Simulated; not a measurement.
## Collinear magnetic orders of MnF2

A self-consistent run ends on one state, which hangs on the start. Several orders of MnF2 are therefore started and their energies compared.

Main program and level: unnamed code; LDA with U = 2.4 eV on Mn d; plane-wave spin-polarised DFT, collinear, default PAW files, self-consistent single point.

This is a report of a sequence of runs, with most program output left out.

In doubt: warnings of the run leave room for a lower electronic state (step 2), so energies may not be the lowest and differences between runs may mislead.

### 1. The structure

It takes space group P4_2/mnm (No. 136, tetragonal). Conventional cell: a = 4.874 Å, b = 4.874 Å, c = 3.311 Å, α = 90.00°, β = 90.00°, γ = 90.00°. Nearest to Mn lie 6 F at 2.10 to 2.13 Å. Nearest to F lie 3 Mn at 2.10 to 2.13 Å. Farther neighbours and most contacts between anions are not listed.

### 2. Run 1 (ferro ++)

The first start has every moment pointing the same way.

The input, input.yaml:

```yaml
crystal:
  lattice:
    - [4.8738, 0.0, 0.0]
    - [0.0, 4.8738, 0.0]
    - [0.0, 0.0, 3.3107]
  atoms:
    - { symbol: Mn, position: [0.0, 0.0, 0.0], spin: 4.5 }
    - { symbol: Mn, position: [0.5, 0.5, 0.5], spin: 4.5 }
    - { symbol: F, position: [0.3053, 0.3053, 0.0] }
    - { symbol: F, position: [0.1947, 0.8053, 0.5] }
    - { symbol: F, position: [0.6947, 0.6947, 0.0] }
    - { symbol: F, position: [0.8053, 0.1947, 0.5] }
magnetization:
  spin_polarized: true
kpoints:
  mp_grid: { grid: [6, 6, 8] }
hamiltonian:
  xc: lda
  hubbard: { sites: [{ species: Mn, l: d, u_eff: 2.4 }] }
scf:
  occupations: { method: fermi_dirac, width: 0.02 }
checkpoint:
  write: ground.run
  compress: false
  write_wavefunctions: false
  write_every: 100000
output:
  write_density: true
  write_potential: true
  elf: true
  volumetric_format: npy
```

Started as:

```bash
dft run input.yaml --threads 4 --pin off --max-ram 8192MiB --backend cpu --events-out ev --progress --plain --runs-dir out
```

It took 6.4 s on 4 threads of Arm Neoverse V2, shared host; peak memory 0.59 GiB; 23 s of CPU time.

Site moment by atom:

| atom | site moment (μB) |
| --- | --- |
| Mn1 | 4.20 |
| Mn2 | 4.20 |
| F3 | 0.09 |
| F4 | 0.09 |
| F5 | 0.09 |
| F6 | 0.09 |

The run ends ferromagnetic, with moments up to 4.20 μB.

Spin density in the ab plane at fractional z = 0.000, with atoms of Mn and F within 0.2 Å of it.

Values in e/Å³, 13 rows by 14 columns, each cell a mean:
```
5.3 2.2 0.5 0.1 0.0 0.0 0.0 0.0 0.0 0.0 0.0 0.2 0.9 3.7
1.0 0.5 0.2 0.0 0.0 0.0 0.0 0.0 0.0 0.0 0.0 0.1 0.3 0.8
0.2 0.1 0.1 0.0 0.0 0.0 0.0 0.0 0.0 0.1 0.0 0.0 0.0 0.1
0.0 0.0 0.0 0.0 0.0 0.0 0.0 0.0 0.0 0.2 0.2 0.0 0.0 0.0
0.0 0.0 0.0 0.0 0.0 0.0 0.0 0.0 0.0 0.1 0.1 0.0 0.0 0.0
0.0 0.0 0.0 0.0 0.0 0.0 0.0 0.0 0.0 0.0 0.0 0.0 0.0 0.0
0.0 0.0 0.0 0.0 0.0 0.0 0.0 0.0 0.0 0.0 0.0 0.0 0.0 0.0
0.0 0.0 0.0 0.0 0.1 0.0 0.0 0.0 0.0 0.0 0.0 0.0 0.0 0.0
0.0 0.0 0.0 0.1 0.2 0.1 0.0 0.0 0.0 0.0 0.0 0.0 0.0 0.0
0.1 0.0 0.0 0.1 0.1 0.1 0.0 0.0 0.0 0.0 0.0 0.0 0.0 0.1
0.4 0.2 0.1 0.0 0.0 0.0 0.0 0.0 0.0 0.0 0.0 0.1 0.2 0.3
2.7 1.2 0.3 0.1 0.0 0.0 0.0 0.0 0.0 0.0 0.0 0.1 0.6 1.9
7.9 3.2 0.6 0.1 0.0 0.0 0.0 0.0 0.0 0.0 0.0 0.2 1.3 5.4
```
Columns run along a (4.9 Å), rows up along b (4.9 Å). Atoms in or near the plane, at fractional coordinates: Mn at (0.00, 0.00), F at (0.31, 0.31), F at (0.69, 0.69).

Valence density in the ab plane at fractional z = 0.000, with atoms of Mn and F within 0.2 Å of it. It is the smooth field of the valence electrons, not physical close to the nuclei.

Values in e/Å³, 13 rows by 14 columns, each cell a mean:
```
16  7  1  0  0  0  0  0  0  0  0  0  3 11
 3  1  0  0  0  0  0  0  0  1  1  0  1  2
 0  0  0  0  0  0  0  0  1  4  4  2  0  0
 0  0  0  0  0  0  0  1  3 11 10  3  1  0
 0  0  0  0  0  0  0  0  2  7  7  2  0  0
 0  0  0  0  0  0  0  0  1  2  1  1  0  0
 0  0  0  0  1  0  0  0  0  0  0  0  0  0
 0  0  1  2  4  3  1  0  0  0  0  0  0  0
 0  0  1  6 12  7  1  0  0  0  0  0  0  0
 0  0  1  5  9  5  1  0  0  0  0  0  0  0
 1  1  1  1  2  1  0  0  0  0  0  0  0  1
 8  4  1  0  0  0  0  0  0  0  0  0  1  6
24 10  2  0  0  0  0  0  0  0  0  0  4 17
```
Columns run along a (4.9 Å), rows up along b (4.9 Å). Atoms in or near the plane, at fractional coordinates: Mn at (0.00, 0.00), F at (0.31, 0.31), F at (0.69, 0.69).

ELF in the ab plane at fractional z = 0.000, with atoms of Mn and F within 0.2 Å of it. It is the smooth field of the valence electrons, not physical close to the nuclei.

Ten even steps from '_' (0.01) to '@' (0.87), each cell a mean:
```
@@##--..________..::....==%%
++--..________--**##**--::==
....________..++%%@@%%##--..
____________::**@@****%%**..
____________..++%%##%%@@**::
______..::..__::**%%%%##==..
__..==**##++::__..--==--..__
__--##@@%%%%**::____________
__==%%%%**%%%%==____________
__::##%%##%%%%==____________
--..--##%%%%**::________..::
##++::::====::________..--**
@@##--..______________::++@@
```
Columns run along a (4.9 Å), rows up along b (4.9 Å). Atoms in or near the plane, at fractional coordinates: Mn at (0.00, 0.00), F at (0.31, 0.31), F at (0.69, 0.69).

### 3. Run 2 (antiferro +−)

Opposed moments come next; the k mesh has the same density, so that energies compare.

To compare like with like, the orbital state of the lowest run so far is carried over.

The input, input.yaml:

```yaml
crystal:
  lattice:
    - [4.8738, 0.0, 0.0]
    - [0.0, 4.8738, 0.0]
    - [0.0, 0.0, 3.3107]
  atoms:
    - { symbol: Mn, position: [0.0, 0.0, 0.0], spin: 4.5 }
    - { symbol: Mn, position: [0.5, 0.5, 0.5], spin: -4.5 }
    - { symbol: F, position: [0.3053, 0.3053, 0.0] }
    - { symbol: F, position: [0.1947, 0.8053, 0.5] }
    - { symbol: F, position: [0.6947, 0.6947, 0.0] }
    - { symbol: F, position: [0.8053, 0.1947, 0.5] }
magnetization:
  spin_polarized: true
kpoints:
  mp_grid: { grid: [6, 6, 8] }
hamiltonian:
  xc: lda
  hubbard:
    occupation_matrices:
      a0_more:
        matrix:
          - [0.9972, 0.0, 0.0, 0.0, 0.0014]
          - [0.0, 0.9969, 0.0011, 0.0, 0.0]
          - [0.0, 0.0011, 0.9969, 0.0, 0.0]
          - [0.0, 0.0, 0.0, 0.998, 0.0]
          - [0.0014, 0.0, 0.0, 0.0, 0.9955]
      a0_less:
        matrix:
          - [0.0427, 0.0, 0.0, 0.0, -0.0279]
          - [0.0, 0.0523, -0.0237, 0.0, 0.0]
          - [0.0, -0.0237, 0.0523, 0.0, 0.0]
          - [0.0, 0.0, 0.0, 0.0264, 0.0]
          - [-0.0279, 0.0, 0.0, 0.0, 0.0586]
      a1_more:
        matrix:
          - [0.9972, 0.0, 0.0, 0.0, -0.0014]
          - [0.0, 0.9969, -0.0011, 0.0, 0.0]
          - [0.0, -0.0011, 0.9969, 0.0, 0.0]
          - [0.0, 0.0, 0.0, 0.998, 0.0]
          - [-0.0014, 0.0, 0.0, 0.0, 0.9955]
      a1_less:
        matrix:
          - [0.0427, 0.0, 0.0, 0.0, 0.0279]
          - [0.0, 0.0523, 0.0237, 0.0, 0.0]
          - [0.0, 0.0237, 0.0523, 0.0, 0.0]
          - [0.0, 0.0, 0.0, 0.0264, 0.0]
          - [0.0279, 0.0, 0.0, 0.0, 0.0586]
    sites:
      - { site: 0, l: d, u_eff: 2.4, starting_ns: [{ spin: up, occupation_matrix: a0_more }, { spin: down, occupation_matrix: a0_less }] }
      - { site: 1, l: d, u_eff: 2.4, starting_ns: [{ spin: up, occupation_matrix: a1_less }, { spin: down, occupation_matrix: a1_more }] }
scf:
  occupations: { method: fermi_dirac, width: 0.02 }
  lower_state_search: "off"
checkpoint:
  write: ground.run
  compress: false
  write_wavefunctions: false
  write_every: 100000
```

Wall time 6.4 s (4 threads); peak memory 0.62 GiB; 25 s of CPU time.

Site moment by atom:

| atom | site moment (μB) |
| --- | --- |
| Mn1 | 4.17 |
| Mn2 | -4.17 |
| F3 | -0.03 |
| F4 | 0.03 |
| F5 | -0.03 |
| F6 | 0.03 |

The run ends antiferromagnetic, with moments up to 4.17 μB, 10.8 meV an atom below the first run in free energy.

### 4. Start 3: antiferro q=(0,1/2,1/2) +−+−

Wavevectors q are in fractions of the reciprocal vectors of the first cell as typed.

The shells start from the occupation matrices of the lowest run so far, in the hope that the orders share one orbital state.

This order needs a doubled cell of 12 atoms.

The input, input.yaml:

```yaml
crystal:
  lattice:
    - [4.8738, 0.0, 0.0]
    - [0.0, 9.7476, 0.0]
    - [0.0, 4.8738, 3.3107]
  atoms:
    - { symbol: Mn, position: [0.0, 0.0, 0.0], spin: 4.5 }
    - { symbol: Mn, position: [0.0, 0.5, 0.0], spin: -4.5 }
    - { symbol: Mn, position: [0.5, 0.0, 0.5], spin: 4.5 }
    - { symbol: Mn, position: [0.5, 0.5, 0.5], spin: -4.5 }
    - { symbol: F, position: [0.3053, 0.15265, 0.0] }
    - { symbol: F, position: [0.3053, 0.65265, 0.0] }
    - { symbol: F, position: [0.1947, 0.15265, 0.5] }
    - { symbol: F, position: [0.1947, 0.65265, 0.5] }
    - { symbol: F, position: [0.6947, 0.34735, 0.0] }
    - { symbol: F, position: [0.6947, 0.84735, 0.0] }
    - { symbol: F, position: [0.8053, 0.84735, 0.5] }
    - { symbol: F, position: [0.8053, 0.34735, 0.5] }
magnetization:
  spin_polarized: true
kpoints:
  mp_grid: { grid: [6, 5, 8] }
hamiltonian:
  xc: lda
  hubbard:
    occupation_matrices:
      a0_more:
        matrix:
          - [0.9958, 0.0, 0.0, 0.0, 0.0025]
          - [0.0, 0.9963, 0.0017, 0.0, 0.0]
          - [0.0, 0.0017, 0.9963, 0.0, 0.0]
          - [0.0, 0.0, 0.0, 0.998, 0.0]
          - [0.0025, 0.0, 0.0, 0.0, 0.9943]
      a0_less:
        matrix:
          - [0.0477, 0.0, 0.0, 0.0, -0.0296]
          - [0.0, 0.0554, -0.0234, 0.0, 0.0]
          - [0.0, -0.0234, 0.0554, 0.0, 0.0]
          - [0.0, 0.0, 0.0, 0.0274, 0.0]
          - [-0.0296, 0.0, 0.0, 0.0, 0.0613]
      a1_more:
        matrix:
          - [0.9958, 0.0, 0.0, 0.0, -0.0025]
          - [0.0, 0.9963, -0.0017, 0.0, 0.0]
          - [0.0, -0.0017, 0.9963, 0.0, 0.0]
          - [0.0, 0.0, 0.0, 0.998, 0.0]
          - [-0.0025, 0.0, 0.0, 0.0, 0.9943]
      a1_less:
        matrix:
          - [0.0477, 0.0, 0.0, 0.0, 0.0296]
          - [0.0, 0.0554, 0.0234, 0.0, 0.0]
          - [0.0, 0.0234, 0.0554, 0.0, 0.0]
          - [0.0, 0.0, 0.0, 0.0274, 0.0]
          - [0.0296, 0.0, 0.0, 0.0, 0.0613]
    sites:
      - { site: 0, l: d, u_eff: 2.4, starting_ns: [{ spin: up, occupation_matrix: a0_more }, { spin: down, occupation_matrix: a0_less }] }
      - { site: 1, l: d, u_eff: 2.4, starting_ns: [{ spin: up, occupation_matrix: a0_less }, { spin: down, occupation_matrix: a0_more }] }
      - { site: 2, l: d, u_eff: 2.4, starting_ns: [{ spin: up, occupation_matrix: a1_more }, { spin: down, occupation_matrix: a1_less }] }
      - { site: 3, l: d, u_eff: 2.4, starting_ns: [{ spin: up, occupation_matrix: a1_less }, { spin: down, occupation_matrix: a1_more }] }
scf:
  occupations: { method: fermi_dirac, width: 0.02 }
  lower_state_search: "off"
checkpoint:
  write: ground.run
  compress: false
  write_wavefunctions: false
  write_every: 100000
```

Run time: 18 s. Hardware: 4 threads; peak memory 1.7 GiB; 72 s of CPU time.

Site moment by atom:

| atom | site moment (μB) |
| --- | --- |
| Mn1 | 4.18 |
| Mn2 | -4.18 |
| Mn3 | 4.18 |
| Mn4 | -4.18 |
| F5 | 0.03 |
| F6 | -0.03 |
| F7 | 0.03 |
| F8 | -0.03 |
| F9 | -0.03 |
| F10 | 0.03 |
| F11 | 0.03 |
| F12 | -0.03 |

The run ends antiferromagnetic, with moments up to 4.18 μB, 5.80 meV an atom below the first run in free energy.

### 5. Start 4: antiferro q=(1/2,1/2,1/2) +−+−

The density is converged from the given moments; the state reached depends on that start.

To compare like with like, the orbital state of the lowest run so far is carried over.

This order needs a doubled cell of 12 atoms.

This run holds the same structure in another cell (a 4.874 → 9.748 Å, b 9.748 → 6.893 Å, α 34.2 → 54.2°, β 90.0 → 34.2°, γ 90.0 → 45.0°).

input.yaml, the sections that differ from step 4:

```yaml
crystal:
  lattice:
    - [9.7476, 0.0, 0.0]
    - [4.8738, 4.8738, 0.0]
    - [4.8738, 0.0, 3.3107]
  atoms:
    - { symbol: Mn, position: [0.0, 0.0, 0.0], spin: 4.5 }
    - { symbol: Mn, position: [0.5, 0.0, 0.0], spin: -4.5 }
    - { symbol: Mn, position: [0.75, 0.5, 0.5], spin: 4.5 }
    - { symbol: Mn, position: [0.25, 0.5, 0.5], spin: -4.5 }
    - { symbol: F, position: [0.0, 0.3053, 0.0] }
    - { symbol: F, position: [0.5, 0.3053, 0.0] }
    - { symbol: F, position: [0.4447, 0.8053, 0.5] }
    - { symbol: F, position: [0.9447, 0.8053, 0.5] }
    - { symbol: F, position: [0.0, 0.6947, 0.0] }
    - { symbol: F, position: [0.5, 0.6947, 0.0] }
    - { symbol: F, position: [0.0553, 0.1947, 0.5] }
    - { symbol: F, position: [0.5553, 0.1947, 0.5] }
kpoints:
  mp_grid: { grid: [6, 6, 12] }
# magnetization, hamiltonian, scf, checkpoint: as in step 4
```

It took 22 s on 4 threads; peak memory 1.3 GiB; 88 s of CPU time.

The run ends antiferromagnetic, with moments up to 4.18 μB, 5.66 meV an atom below the first run in free energy.

### 6. Order 5, typed as ferro ++

A self-consistent run from these starting moments shows which magnetic state they lead to.

An open shell under U can end in several orbital states, so this order is run again from the occupation matrices of the lowest run so far.

The input, input.yaml:

```yaml
crystal:
  lattice:
    - [4.8738, 0.0, 0.0]
    - [0.0, 4.8738, 0.0]
    - [0.0, 0.0, 3.3107]
  atoms:
    - { symbol: Mn, position: [0.0, 0.0, 0.0], spin: 4.5 }
    - { symbol: Mn, position: [0.5, 0.5, 0.5], spin: 4.5 }
    - { symbol: F, position: [0.3053, 0.3053, 0.0] }
    - { symbol: F, position: [0.1947, 0.8053, 0.5] }
    - { symbol: F, position: [0.6947, 0.6947, 0.0] }
    - { symbol: F, position: [0.8053, 0.1947, 0.5] }
magnetization:
  spin_polarized: true
kpoints:
  mp_grid: { grid: [6, 6, 8] }
hamiltonian:
  xc: lda
  hubbard:
    occupation_matrices:
      a0_more:
        matrix:
          - [0.9958, 0.0, 0.0, 0.0, 0.0025]
          - [0.0, 0.9963, 0.0017, 0.0, 0.0]
          - [0.0, 0.0017, 0.9963, 0.0, 0.0]
          - [0.0, 0.0, 0.0, 0.998, 0.0]
          - [0.0025, 0.0, 0.0, 0.0, 0.9943]
      a0_less:
        matrix:
          - [0.0477, 0.0, 0.0, 0.0, -0.0296]
          - [0.0, 0.0554, -0.0234, 0.0, 0.0]
          - [0.0, -0.0234, 0.0554, 0.0, 0.0]
          - [0.0, 0.0, 0.0, 0.0274, 0.0]
          - [-0.0296, 0.0, 0.0, 0.0, 0.0613]
      a1_more:
        matrix:
          - [0.9958, 0.0, 0.0, 0.0, -0.0025]
          - [0.0, 0.9963, -0.0017, 0.0, 0.0]
          - [0.0, -0.0017, 0.9963, 0.0, 0.0]
          - [0.0, 0.0, 0.0, 0.998, 0.0]
          - [-0.0025, 0.0, 0.0, 0.0, 0.9943]
      a1_less:
        matrix:
          - [0.0477, 0.0, 0.0, 0.0, 0.0296]
          - [0.0, 0.0554, 0.0234, 0.0, 0.0]
          - [0.0, 0.0234, 0.0554, 0.0, 0.0]
          - [0.0, 0.0, 0.0, 0.0274, 0.0]
          - [0.0296, 0.0, 0.0, 0.0, 0.0613]
    sites:
      - { site: 0, l: d, u_eff: 2.4, starting_ns: [{ spin: up, occupation_matrix: a0_more }, { spin: down, occupation_matrix: a0_less }] }
      - { site: 1, l: d, u_eff: 2.4, starting_ns: [{ spin: up, occupation_matrix: a1_more }, { spin: down, occupation_matrix: a1_less }] }
scf:
  occupations: { method: fermi_dirac, width: 0.02 }
  lower_state_search: "off"
checkpoint:
  write: ground.run
  compress: false
  write_wavefunctions: false
  write_every: 100000
```

Wall time 5.3 s (4 threads); peak memory 0.55 GiB.

The run ends ferromagnetic, with moments up to 4.20 μB.

It ends on the same state as the earlier run of this order.

### 7. Ranking

Lowest of the starts tried; no proof of the ground state. Ranking, by row:

| typed order | final state | order kept | energy over the lowest (meV an atom) | energy (meV a magnetic atom) | largest moment (μB) | net moment (μB a cell) | atoms |
| --- | --- | --- | --- | --- | --- | --- | --- |
| antiferro +- | antiferromagnetic | yes | 0 | 0 | 4.175 | 0 | 6 |
| antiferro q=(0,1/2,1/2) +-+- | antiferromagnetic | yes | 5.024 | 15.07 | 4.182 | 0 | 12 |
| antiferro q=(1/2,1/2,1/2) +-+- | antiferromagnetic | yes | 5.164 | 15.49 | 4.182 | 0 | 12 |
| ferro ++ | ferromagnetic | yes | 10.83 | 32.48 | 4.196 | 10 | 6 |

### 8. Against a Heisenberg model

Couplings from a run on the lowest state (constrained moments), the nearest shells, then any above a tenth of the largest J:

| pair | distance (Å) | mean J (meV) | range within the shell (meV) |
| --- | --- | --- | --- |
| Mn–Mn | 3.31 | -0.156 | 0 |
| Mn–Mn | 3.82 | -2.04 | 0 |
| Mn–Mn | 4.87 | 0.00437 | 0 |
| Mn–Mn | 5.89 | -0.0279 | 0 |
| Mn–Mn | 6.04 | 0.0119 | 0 |
| Mn–Mn | 6.62 | -0.0303 | 0 |
| Mn–Mn | 6.89 | -0.0317 | 0.061 |
| Mn–Mn | 7.65 | 0.00753 | 0 |

With E = −Σ J e·e over ordered pairs, summed pair by pair out to 11.47 Å, the orders cost (meV a magnetic atom):

| typed order | self-consistent | from the couplings |
| --- | --- | --- |
| antiferro +- | 0.0 | 0.0 |
| antiferro q=(0,1/2,1/2) +-+- | 15.1 | 15.1 |
| antiferro q=(1/2,1/2,1/2) +-+- | 15.5 | 15.7 |
| ferro ++ | 32.5 | 32.4 |

### 9. Outcome

- lowest state found: antiferromagnetic (typed antiferro +−)
- largest site moment in that state: 4.17 μB
- net moment a cell in that state: 0 μB
- next state: antiferromagnetic, 15.1 meV a magnetic atom higher

Of the runs that finished, the antiferromagnetic state from the start «antiferro +−» lies lowest, with moments up to 4.17 μB, 15 meV a magnetic atom below the next, another antiferromagnetic state. The moments on Mn change by no more than 1 % between the orders, so they keep their size. The couplings rank the orders as the self-consistent runs do; the largest miss is 0.236 meV, on an order at 15.5 meV.

What this leaves open: The k meshes of the cells are not all equivalent, which blurs small differences. Only 4 distinct collinear end states were compared; further patterns, canted and longer-period orders are not in the ranking. The cell is a database entry; whether it is the phase that this substance takes at low temperature was not checked, so the results belong to this structure alone. The program's own search for lower states was off in the run that this rests on.

[Logs and program files are shortened in this print: banners, set-up blocks, solver, clock and traceback lines can be left out without a mark of their own.]

[Logs are printed without paths, hosts, clocks, repeated set-up lines and the standing remarks that a program may print on its own settings, such as how far it seeks lower states.]

[Hosts, paths, dates, database ids (printed as entryN), source tags and the programs' standing remarks are cut or masked in the printed files.]

[Where a cell is said to come from a database of computed structures, the database is the Materials Project.]
